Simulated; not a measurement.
# Angle-resolved view of bilayer T-MnO2, part 2 of 2

How far below the vacuum do the levels of bilayer T-MnO2 lie, and where along the normal do they sit?

DFT, LDA+U, plane-wave PAW, default files, scalar-relativistic.

So far. Step 2 (The crystal that the slab is cut from): At this lattice the functional leaves a pressure of -3.3 GPa, which narrows the bands against the functional's own equilibrium.

### Step 4. Layer-resolved bands, DOS and potential (continued)

Peaks of A(k,E) at the labelled points: for each region the eleven nearest the zero at most, each over 6 % of that point's highest, and the highest may be left out; weight and spread sum the levels within three half widths or 0.3 eV, so near peaks share levels. Peaks of the spectral function, the first 40 of 99 rows:

| point | weight on | E (eV) | A (1/eV) | weight near the peak | rms spread of levels (eV) |
| --- | --- | --- | --- | --- | --- |
| K | total | -3.54 | 21.55 | 6 | 0.1 |
| K | total | -2.62 | 13.65 | 4 | 0.111 |
| K | total | -2.4 | 14.13 | 6 | 0.179 |
| K | total | -2.18 | 12.37 | 6 | 0.184 |
| K | total | -1.94 | 13.52 | 4 | 0.118 |
| K | total | -1.18 | 21.4 | 4 | 0.029 |
| K | total | 2.18 | 8.448 | 4 | 0.092 |
| K | total | 2.28 | 14.33 | 4 | 0.092 |
| K | total | 2.42 | 8.537 | 4 | 0.092 |
| K | total | 2.76 | 13.26 | 2 | 0 |
| K | total | 3.36 | 25.12 | 4 | 0.007 |
| K | top | -3.54 | 8.659 | 2.522 | 0.102 |
| K | top | -2.62 | 4.139 | 1.22 | 0.111 |
| K | top | -2.4 | 4.472 | 2.146 | 0.181 |
| K | top | -2.18 | 5.465 | 2.023 | 0.165 |
| K | top | -1.94 | 3.39 | 1.403 | 0.112 |
| K | top | -1.18 | 8.039 | 1.545 | 0.029 |
| K | top | 2.18 | 3.379 | 1.619 | 0.09 |
| K | top | 2.28 | 6.011 | 1.619 | 0.09 |
| K | top | 2.42 | 3.35 | 1.619 | 0.09 |
| K | top | 2.76 | 5.939 | 0.898 | 0 |
| K | top | 3.36 | 11.71 | 1.866 | 0.007 |
| K | middle | -3.54 | 4.482 | 1.053 | 0.089 |
| K | middle | -2.62 | 5.621 | 1.631 | 0.111 |
| K | middle | -2.4 | 5.421 | 1.792 | 0.142 |
| K | middle | -2.18 | 1.539 | 2.054 | 0.213 |
| K | middle | -1.94 | 7.089 | 1.26 | 0.077 |
| K | middle | -1.18 | 5.724 | 0.98 | 0.022 |
| K | middle | 2.16 | 1.842 | 0.844 | 0.098 |
| K | middle | 2.28 | 2.691 | 0.844 | 0.098 |
| K | middle | 2.42 | 1.975 | 0.844 | 0.098 |
| K | middle | 2.76 | 1.711 | 0.255 | 0 |
| K | middle | 3.36 | 2.053 | 0.322 | 0.006 |
| Γ | total | -3.98 | 8.031 | 5 | 0.085 |
| Γ | total | -3.78 | 24.63 | 5 | 0.085 |
| Γ | total | -1.78 | 10.21 | 2 | 0.026 |
| Γ | total | -0.92 | 36.4 | 10 | 0.085 |
| Γ | total | -0.7 | 10.96 | 9 | 0.111 |
| Γ | total | -0.6 | 9.16 | 5 | 0.109 |
| Γ | total | -0.2 | 6.781 | 1 | 0 |

The DOS has structure finer than the step of the table below, so its rows give means over 1 eV, whole bins alone (the curve runs from -20.8 to 7.03 eV). Peaks (eV: height): total -16.9: 9.98, -4.6: 8.33, -0.9: 6.20, 2.8: 8.48; O 2p -4.6: 4.74, -2.4: 4.45, -0.9: 5.23, 2.9: 2.47; Mn 3d -4.6: 3.24, -2.9: 1.48, 3.1: 6.80, 4.6: 3.83; O 2s -16.9: 8.88; Mn 4p* -4.6: 0.0879, -2.5: 0.0867, -1.5: 0.0839, 4.5: 0.0805.

* holds the states left over by the projection beside any projected weight of its own. The DOS by E, zero at the valence-band maximum; means over each step; values in states/eV/cell:

| E (eV) | total | O 2p | Mn 3d | O 2s | Mn 4p* | Mn 4s |
| --- | --- | --- | --- | --- | --- | --- |
| -20 | 0 | 0 | 0 | 0 | 0 | 0 |
| -19 | 0.448 | 0.0142 | 0.00609 | 0.282 | 0.00123 | 0.144 |
| -18 | 1.66 | 0.0558 | 0.0391 | 1.25 | 0.0132 | 0.301 |
| -17 | 5.62 | 0.0773 | 0.466 | 4.95 | 0.0334 | 0.0815 |
| -16 | 0.270 | 6.7e-4 | 0.0109 | 0.256 | 0.00142 | 1.6e-4 |
| -15 | 0 | 0 | 0 | 0 | 0 | 0 |
| -14 | 0 | 0 | 0 | 0 | 0 | 0 |
| -13 | 0 | 0 | 0 | 0 | 0 | 0 |
| -12 | 0 | 0 | 0 | 0 | 0 | 0 |
| -11 | 0 | 0 | 0 | 0 | 0 | 0 |
| -10 | 0 | 0 | 0 | 0 | 0 | 0 |
| -9 | 0 | 0 | 0 | 0 | 0 | 0 |
| -8 | 0.0815 | 0.0332 | 0.0446 | 0.00111 | 3.1e-4 | 0.00227 |
| -7 | 1.69 | 0.644 | 0.994 | 0.0232 | 0.0110 | 0.0153 |
| -6 | 2.42 | 1.03 | 1.31 | 0.0366 | 0.0136 | 0.0271 |
| -5 | 5.17 | 2.91 | 2.06 | 0.0684 | 0.0442 | 0.0879 |
| -4 | 6.10 | 3.39 | 2.45 | 0.140 | 0.0553 | 0.0574 |
| -3 | 3.50 | 2.27 | 1.08 | 0.0576 | 0.0397 | 0.0474 |
| -2 | 4.85 | 3.60 | 1.03 | 0.113 | 0.0626 | 0.0488 |
| -1 | 5.33 | 4.41 | 0.784 | 0.0596 | 0.0675 | 0.0102 |
| 0 | 0.865 | 0.740 | 0.107 | 0.00743 | 0.00867 | 0.00168 |
| 1 | 1.0e-4 | 4.2e-5 | 4.9e-5 | 0 | 1.7e-6 | 0 |
| 2 | 2.32 | 1.07 | 1.11 | 0.105 | 0.0301 | 0.00255 |
| 3 | 6.80 | 1.55 | 5.14 | 0.0426 | 0.0438 | 0.0209 |
| 4 | 1.78 | 0.384 | 1.31 | 0.0584 | 0.0211 | 0.00573 |
| 5 | 3.10 | 1.04 | 1.94 | 0.0874 | 0.0333 | 0.00284 |
| 6 | 5.3e-4 | 2.2e-4 | 3.1e-4 | 0 | 1.9e-6 | 0 |

Sums over each group's atoms; a table of it gives point samples, which can step over narrow peaks. DOS of the group against E, zero at the valence-band maximum; 7 of 12 lines; values in states/eV:

| E (eV) | layer 2: Mn 3d | other layers: Mn 3d | layer 1: O 2p | other layers: O 2p | layer 3: O 2p | middle: O 2p | layer 2: Mn 4s |
| --- | --- | --- | --- | --- | --- | --- | --- |
| -20 | 0 | 0 | 0 | 0 | 0 | 0 | 0 |
| -19 | 0.00217 | 0.00217 | 0.00246 | 0.00246 | 0.00198 | 0.00198 | 0.0539 |
| -18 | 0.0145 | 0.0145 | 0.0139 | 0.0139 | 0.0141 | 0.0141 | 0.155 |
| -17 | 0.360 | 0.360 | 0.0301 | 0.0301 | 0.0273 | 0.0273 | 0.0243 |
| -16 | 3.7e-5 | 3.7e-5 | 0 | 0 | 4.0e-6 | 4.0e-6 | 2.5e-6 |
| -15 | 0 | 0 | 0 | 0 | 0 | 0 | 0 |
| -14 | 0 | 0 | 0 | 0 | 0 | 0 | 0 |
| -13 | 0 | 0 | 0 | 0 | 0 | 0 | 0 |
| -12 | 0 | 0 | 0 | 0 | 0 | 0 | 0 |
| -11 | 0 | 0 | 0 | 0 | 0 | 0 | 0 |
| -10 | 0 | 0 | 0 | 0 | 0 | 0 | 0 |
| -9 | 0 | 0 | 0 | 0 | 0 | 0 | 0 |
| -8 | 1.7e-4 | 1.7e-4 | 5.7e-5 | 5.7e-5 | 7.1e-5 | 7.1e-5 | 1.0e-5 |
| -7 | 0.519 | 0.519 | 0.155 | 0.155 | 0.186 | 0.186 | 0.00868 |
| -6 | 0.680 | 0.680 | 0.237 | 0.237 | 0.255 | 0.255 | 0.0120 |
| -5 | 0.777 | 0.777 | 0.518 | 0.518 | 0.681 | 0.681 | 0.0355 |
| -4 | 1.36 | 1.36 | 0.799 | 0.799 | 0.793 | 0.793 | 0.0250 |
| -3 | 0.509 | 0.509 | 0.551 | 0.551 | 0.426 | 0.426 | 0.0242 |
| -2 | 0.462 | 0.462 | 0.787 | 0.787 | 0.790 | 0.790 | 0.0261 |
| -1 | 0.427 | 0.427 | 1.13 | 1.13 | 1.22 | 1.22 | 0.00467 |
| 0 | 0.0358 | 0.0358 | 0.0529 | 0.0529 | 0.176 | 0.176 | 0.00130 |
| 1 | 0 | 0 | 0 | 0 | 0 | 0 | 0 |
| 2 | 0.459 | 0.459 | 0.256 | 0.256 | 0.226 | 0.226 | 9.8e-4 |
| 3 | 3.11 | 3.11 | 0.480 | 0.480 | 0.480 | 0.480 | 0.00986 |
| 4 | 0.255 | 0.255 | 0.0357 | 0.0357 | 0.0329 | 0.0329 | 0.00276 |
| 5 | 1.08 | 1.08 | 0.326 | 0.326 | 0.332 | 0.332 | 0.00127 |
| 6 | 0 | 0 | 0 | 0 | 0 | 0 | 0 |

Simulated valence spectra by photon energy, shown to 13 eV, since a deeper line would dwarf them at some energies; the 100 % can be that line's tail at the edge; this run's widths, added to any smearing of the DOS itself: Gaussian 0.15 eV, Lorentzian 0.1 eV plus 0.08 an eV of depth. Table of intensity by binding energy, zero at the valence-band maximum; values in % of the maximum within 13 eV:

| binding energy (eV) | 21.2 eV | 100 eV | 1486.7 eV | 5950 eV |
| --- | --- | --- | --- | --- |
| -1.0 | 2.04 | 1.75 | 1.99 | 2.84 |
| -0.5 | 3.40 | 2.73 | 2.84 | 3.72 |
| 0.0 | 16.6 | 11.5 | 10.0 | 11.0 |
| 0.5 | 70.7 | 46.7 | 36.0 | 32.0 |
| 1.0 | 98.1 | 67.5 | 55.2 | 52.2 |
| 1.5 | 91.1 | 66.6 | 59.6 | 64.9 |
| 2.0 | 76.1 | 60.4 | 58.1 | 69.7 |
| 2.5 | 84.8 | 70.3 | 66.1 | 73.3 |
| 3.0 | 56.6 | 53.0 | 51.4 | 54.7 |
| 3.5 | 61.4 | 62.2 | 62.8 | 66.1 |
| 4.0 | 83.8 | 91.8 | 93.4 | 93.5 |
| 4.5 | 92.5 | 98.9 | 98.5 | 99.0 |
| 5.0 | 66.6 | 71.3 | 70.7 | 71.0 |
| 5.5 | 49.4 | 57.4 | 58.0 | 56.5 |
| 6.0 | 33.9 | 44.0 | 45.6 | 42.4 |
| 6.5 | 26.3 | 36.5 | 38.1 | 33.7 |
| 7.0 | 20.5 | 28.8 | 30.5 | 28.5 |
| 7.5 | 10.9 | 15.1 | 16.8 | 18.2 |
| 8.0 | 4.72 | 6.39 | 8.03 | 10.8 |
| 8.5 | 2.64 | 3.58 | 5.33 | 8.75 |
| 9.0 | 1.79 | 2.48 | 4.42 | 8.44 |
| 9.5 | 1.33 | 1.91 | 4.11 | 8.76 |
| 10.0 | 1.04 | 1.59 | 4.10 | 9.47 |
| 10.5 | 0.837 | 1.40 | 4.30 | 10.5 |
| 11.0 | 0.695 | 1.30 | 4.68 | 12.0 |
| 11.5 | - | 1.26 | 5.27 | 13.9 |
| 12.0 | - | 1.28 | 6.10 | 16.5 |
| 12.5 | - | 1.36 | 7.26 | 20.0 |

Maxima picked by a test of local sharpness, so broad peaks and shoulders can be missing; peaks within 0.45 eV of a curve's cut are left out. Valence peaks, by row:

| photon energy (eV) | binding energy (eV) | height (% of the maximum within 13 eV) | main shell | its share (%) |
| --- | --- | --- | --- | --- |
| 21.2 | 4.446 | 93.21 | O 2p | 76.65 |
| 21.2 | 2.346 | 88.26 | O 2p | 87.28 |
| 21.2 | 1.196 | 97.53 | O 2p | 91.84 |
| 21.2 | 0.8964 | 100 | O 2p | 92.9 |
| 100 | 17 | 27.99 | O 2s | 79.15 |
| 100 | 4.396 | 100 | Mn 3d | 63.09 |
| 100 | 2.396 | 72.26 | O 2p | 53.38 |
| 100 | 1.246 | 68.73 | O 2p | 65 |
| 100 | 0.9464 | 67.72 | O 2p | 67.98 |
| 1487 | 17 | 213.9 | O 2s | 96.07 |
| 1487 | 4.346 | 100 | Mn 3d | 66.36 |
| 1487 | 2.346 | 68.27 | Mn 3d | 49.75 |
| 1487 | 1.446 | 60.07 | Mn 3d | 42.35 |
| 5950 | 17 | 612.2 | O 2s | 96.48 |
| 5950 | 4.396 | 100 | Mn 3d | 37.17 |
| 5950 | 2.296 | 78.13 | O 2s | 38.06 |
| 5950 | 1.546 | 65.3 | O 2s | 42.35 |

From the valence-band maximum. Table of planar mean, electrostatic potential by z:

| z (Å) | planar mean, electrostatic potential (eV) |
| --- | --- |
| 0 | 8.30 |
| 1 | 8.30 |
| 2 | 8.30 |
| 3 | 8.30 |
| 4 | 8.30 |
| 5 | 8.30 |
| 6 | 8.25 |
| 7 | 6.26 |
| 8 | -10.6 |
| 9 | -13.5 |
| 10 | 0.553 |
| 11 | 7.07 |
| 12 | -8.57 |
| 13 | -14.3 |
| 14 | -2.85 |
| 15 | 8.01 |
| 16 | 8.29 |
| 17 | 8.30 |
| 18 | 8.30 |
| 19 | 8.30 |
| 20 | 8.30 |
| 21 | 8.30 |

The intensity has structure finer than the step of the table below, so its rows give means over 1 eV, whole bins alone (the curve runs from -20.8 to 1.43 eV). Peaks (eV: height): O K -4.5: 77.7, -1.0: 99.6; O K, E along x -4.5: 94.1, -2.4: 90.2; O K, E along y -4.5: 94.1, -2.4: 90.2; O K, E along z -0.7: 155; Mn L-alpha -4.4: 99.9.

Shapes are the site's partial DOS without matrix elements, which overweights lines from ligand s bands. Intensity against emission energy less the core level's binding energy, zero at the valence-band maximum; means over each step; values in % of the unpolarised maximum:

| emission energy less the core level's binding energy (eV) | O K | O K, E along x | O K, E along y | O K, E along z | Mn L-alpha |
| --- | --- | --- | --- | --- | --- |
| -20 | 0.277 | 0.171 | 0.171 | 0.489 | 0.920 |
| -19 | 0.559 | 0.270 | 0.270 | 1.14 | 1.81 |
| -18 | 1.000 | 0.467 | 0.467 | 2.07 | 4.32 |
| -17 | 1.08 | 0.515 | 0.515 | 2.20 | 7.58 |
| -16 | 0.579 | 0.348 | 0.348 | 1.04 | 4.34 |
| -15 | 0.379 | 0.310 | 0.310 | 0.517 | 1.87 |
| -14 | 0.362 | 0.345 | 0.345 | 0.397 | 1.22 |
| -13 | 0.409 | 0.418 | 0.418 | 0.389 | 1.10 |
| -12 | 0.504 | 0.536 | 0.536 | 0.441 | 1.20 |
| -11 | 0.669 | 0.726 | 0.726 | 0.553 | 1.52 |
| -10 | 0.968 | 1.07 | 1.07 | 0.771 | 2.22 |
| -9 | 1.64 | 1.82 | 1.82 | 1.27 | 3.94 |
| -8 | 4.34 | 4.89 | 4.89 | 3.26 | 11.1 |
| -7 | 14.2 | 15.5 | 15.5 | 11.6 | 35.5 |
| -6 | 27.3 | 31.2 | 31.2 | 19.4 | 55.2 |
| -5 | 58.5 | 69.3 | 69.3 | 36.8 | 79.6 |
| -4 | 69.5 | 83.2 | 83.2 | 42.0 | 88.7 |
| -3 | 58.6 | 64.8 | 64.8 | 46.1 | 54.5 |
| -2 | 80.1 | 76.4 | 76.4 | 87.4 | 45.4 |
| -1 | 93.7 | 66.8 | 66.8 | 147 | 33.4 |
| 0 | 24.4 | 12.8 | 12.8 | 47.5 | 9.73 |

Sums over each group's atoms; left-over states aren't shared out by site. Site centres, by row:

| group | element | shell | occupied states | centre of occupied part (eV) | centre up to the window's top (eV) |
| --- | --- | --- | --- | --- | --- |
| layer 1 | O | 2s | 1.809 | -16.22 | -15.44 |
| layer 1 | O | 2p | 4.797 | -3.09 | -1.971 |
| layer 2 | Mn | 4s | 0.412 | -13.02 | -12.41 |
| layer 2 | Mn | 3d | 5.19 | -4.84 | -0.8907 |
| layer 3 | O | 2s | 1.811 | -16.24 | -15.48 |
| layer 3 | O | 2p | 4.794 | -3.166 | -2.033 |
| middle | O | 2s | 1.811 | -16.24 | -15.48 |
| middle | O | 2p | 4.794 | -3.166 | -2.033 |
| other layers | Mn | 4s | 0.412 | -13.02 | -12.41 |
| other layers | Mn | 3d | 5.19 | -4.84 | -0.8907 |
| other layers | O | 2s | 1.809 | -16.22 | -15.44 |
| other layers | O | 2p | 4.797 | -3.09 | -1.971 |

Window up to 7.0 eV. Shell moments, by row:

| element | shell | occupied states an atom | centre of occupied part (eV) | rms width of occupied part (eV) | centre up to the window's top (eV) | rms width up to the window's top (eV) |
| --- | --- | --- | --- | --- | --- | --- |
| O | 2s | 1.81 | -16.23 | 3.576 | -15.46 | 5.18 |
| O | 2p | 4.795 | -3.128 | 2.198 | -2.002 | 3.192 |
| Mn | 4s | 0.412 | -13.02 | 6.833 | -12.41 | 7.378 |
| Mn | 4p* | 0.176 | -5.007 | 5.2 | -2.753 | 5.834 |
| Mn | 3d | 5.19 | -4.84 | 3.277 | -0.8907 | 4.796 |

Recipe: projected DOS times atomic cross section and asymmetry factor (unpolarised light, 54.7° from the beam), occupied states only, Fermi edge at 300 K, a Lorentzian width of 0.1 eV growing by 0.08 eV per eV of binding energy, and a resolution of 0.15 eV. Each atom is damped by exp[−depth/(λ cos θ)], θ = 0° from the normal, λ from the universal curve. Curves are cut 10 eV under the photon energy, above any shell that the free atom's threshold puts out of reach, or at the lower edge of the window: 11.2 eV at 21.2 eV, 20.8 eV at 100 eV, 20.8 eV at 1486.7 eV and 20.8 eV at 5950 eV. A star in tables and legends marks shells that hold the states left over by the projection (0.6 % of the filled ones), a stand-in for orbitals that the files don't project on. Matrix elements of the solid and inelastic losses aren't modelled, nor non-dipole terms, which matter above 3 keV.

How the area divides among the shells (%):

| shell | 21.2 eV | 100 eV | 1486.7 eV | 5950 eV |
| --- | --- | --- | --- | --- |
| O 2s | 0.0 | 12.8 | 60.2 | 81.6 |
| O 2p | 81.9 | 37.5 | 10.9 | 3.8 |
| Mn 4s | 0.0 | 0.1 | 2.2 | 7.4 |
| Mn 3d | 18.0 | 49.6 | 26.5 | 7.0 |

Regions along c: top from 12.2 to 17.8 Å, middle from 9.2 to 12.2 Å. The top region's edge passes close to a layer, so the weights are only a guide.

States with weight above 0.08 nearest the zero at K of the zone, within the window kept, -7.1 to 4.9 eV (levels that the program groups as degenerate share a row):

| E (eV) | weight, total | weight, top | weight, middle | spin |
| --- | --- | --- | --- | --- |
| -2.39 | 2.00 | 0.62 | 0.79 | up |
| -2.20 | 1.00 | 0.47 | 0.07 | down |
| -2.15 | 1.00 | 0.46 | 0.09 | down |
| -1.94 | 2.00 | 0.48 | 1.10 | down |
| -1.24 | 1.00 | 0.45 | 0.11 | up |
| -1.18 | 1.00 | 0.45 | 0.12 | up |
| -1.17 | 2.00 | 0.65 | 0.75 | up |
| 2.17 | 1.00 | 0.39 | 0.23 | up |
| 2.29 | 2.00 | 0.85 | 0.36 | up |
| 2.43 | 1.00 | 0.38 | 0.25 | up |

States with weight above 0.08 nearest the zero at Γ of the zone, within the window kept, -7.1 to 4.9 eV (levels that the program groups as degenerate share a row):

| E (eV) | weight, total | weight, top | weight, middle | spin |
| --- | --- | --- | --- | --- |
| -1.81 | 1.00 | 0.30 | 0.42 | up |
| -1.76 | 1.00 | 0.38 | 0.27 | down |
| -1.00 | 2.00 | 0.59 | 0.86 | down |
| -0.93 | 2.00 | 0.58 | 0.87 | down |
| -0.92 | 2.00 | 0.58 | 0.88 | up |
| -0.88 | 1.00 | 0.45 | 0.11 | up |
| -0.84 | 2.00 | 0.58 | 0.87 | up |
| -0.70 | 1.00 | 0.31 | 0.42 | down |
| -0.59 | 1.00 | 0.43 | 0.16 | up |
| -0.20 | 1.00 | 0.24 | 0.55 | up |

The largest force component on a free atom is 0.061 eV/Å. The relaxation held a dispersion term that this run leaves out, so the two needn't agree; the term doesn't enter the levels.

### Step 5. What came out

- ionisation potential: 8.30 eV
- electron affinity (Kohn–Sham): 6.55 eV

**Reading.** The valence top of bilayer T-MnO2 lies 8.30 eV below the vacuum and the lowest empty level 6.55 eV. At 21.2 eV the valence spectrum has its highest listed peaks within 10.8 eV at 0.9 eV (O 2p), 1.2 eV (O 2p), 2.3 eV (O 2p) and 4.4 eV (O 2p). At 1486.7 eV the valence spectrum has its highest listed peaks within 13 eV at 1.4 eV (mixed, Mn 3d leading), 2.3 eV (mixed, Mn 3d leading) and 4.3 eV (Mn 3d), and the deeper O 2s line at 17.0 eV is higher still. The shell named is the one with most of the intensity, cross sections included, not always the one with most states there. In the main run, from 1486.7 eV towards hard X-rays the O 2s share grows by 21 points, as its cross section falls more slowly with photon energy than those of the shells it gains on. The state is magnetic, reached from one typed start. The structure comes from a computed Materials Project entry, not from a measurement. The in-plane lattice is the parent's, not this functional's own, and band edges are sensitive to such strain. Where the k-mesh misses a band edge that the path finds, ionisation potential and affinity are moved to the path's edges (step: bands). The metal moments are parallel here, while many such compounds order antiferromagnetically, which changes gaps and band edges. The affinity uses the Kohn–Sham gap, which is too small, so the true affinity is lower and the true ionisation potential usually higher.

What the underlying runs cost (MnO2, cutoff 420 eV), all on 4 threads of Arm Neoverse V1, shared host:

| run | level | atoms | k-mesh | dense mesh | wall time |
| --- | --- | --- | --- | --- | --- |
| SCF, fields at the nuclei and DOS | LDA+U, spin-polarised | 3 | 12×12×12 | 16×16×16 | 17 s |
| relaxation of atoms | LDA+U+D3(BJ), spin-polarised | 6 | 12×12×1 | – | 32 s |
| SCF, states at listed k-points, fields at the nuclei and DOS | LDA+U, spin-polarised | 6 | 12×12×1 | – | 19 s |

[Hosts, paths, dates, database ids (printed as entryN), source tags and the programs' standing remarks are cut or masked in the printed files.]

[Maps of the electrostatic potential energy from the program leave out the sawtooth potential of an applied field or a dipole correction, so their vacuum need not be flat; work functions include it.]
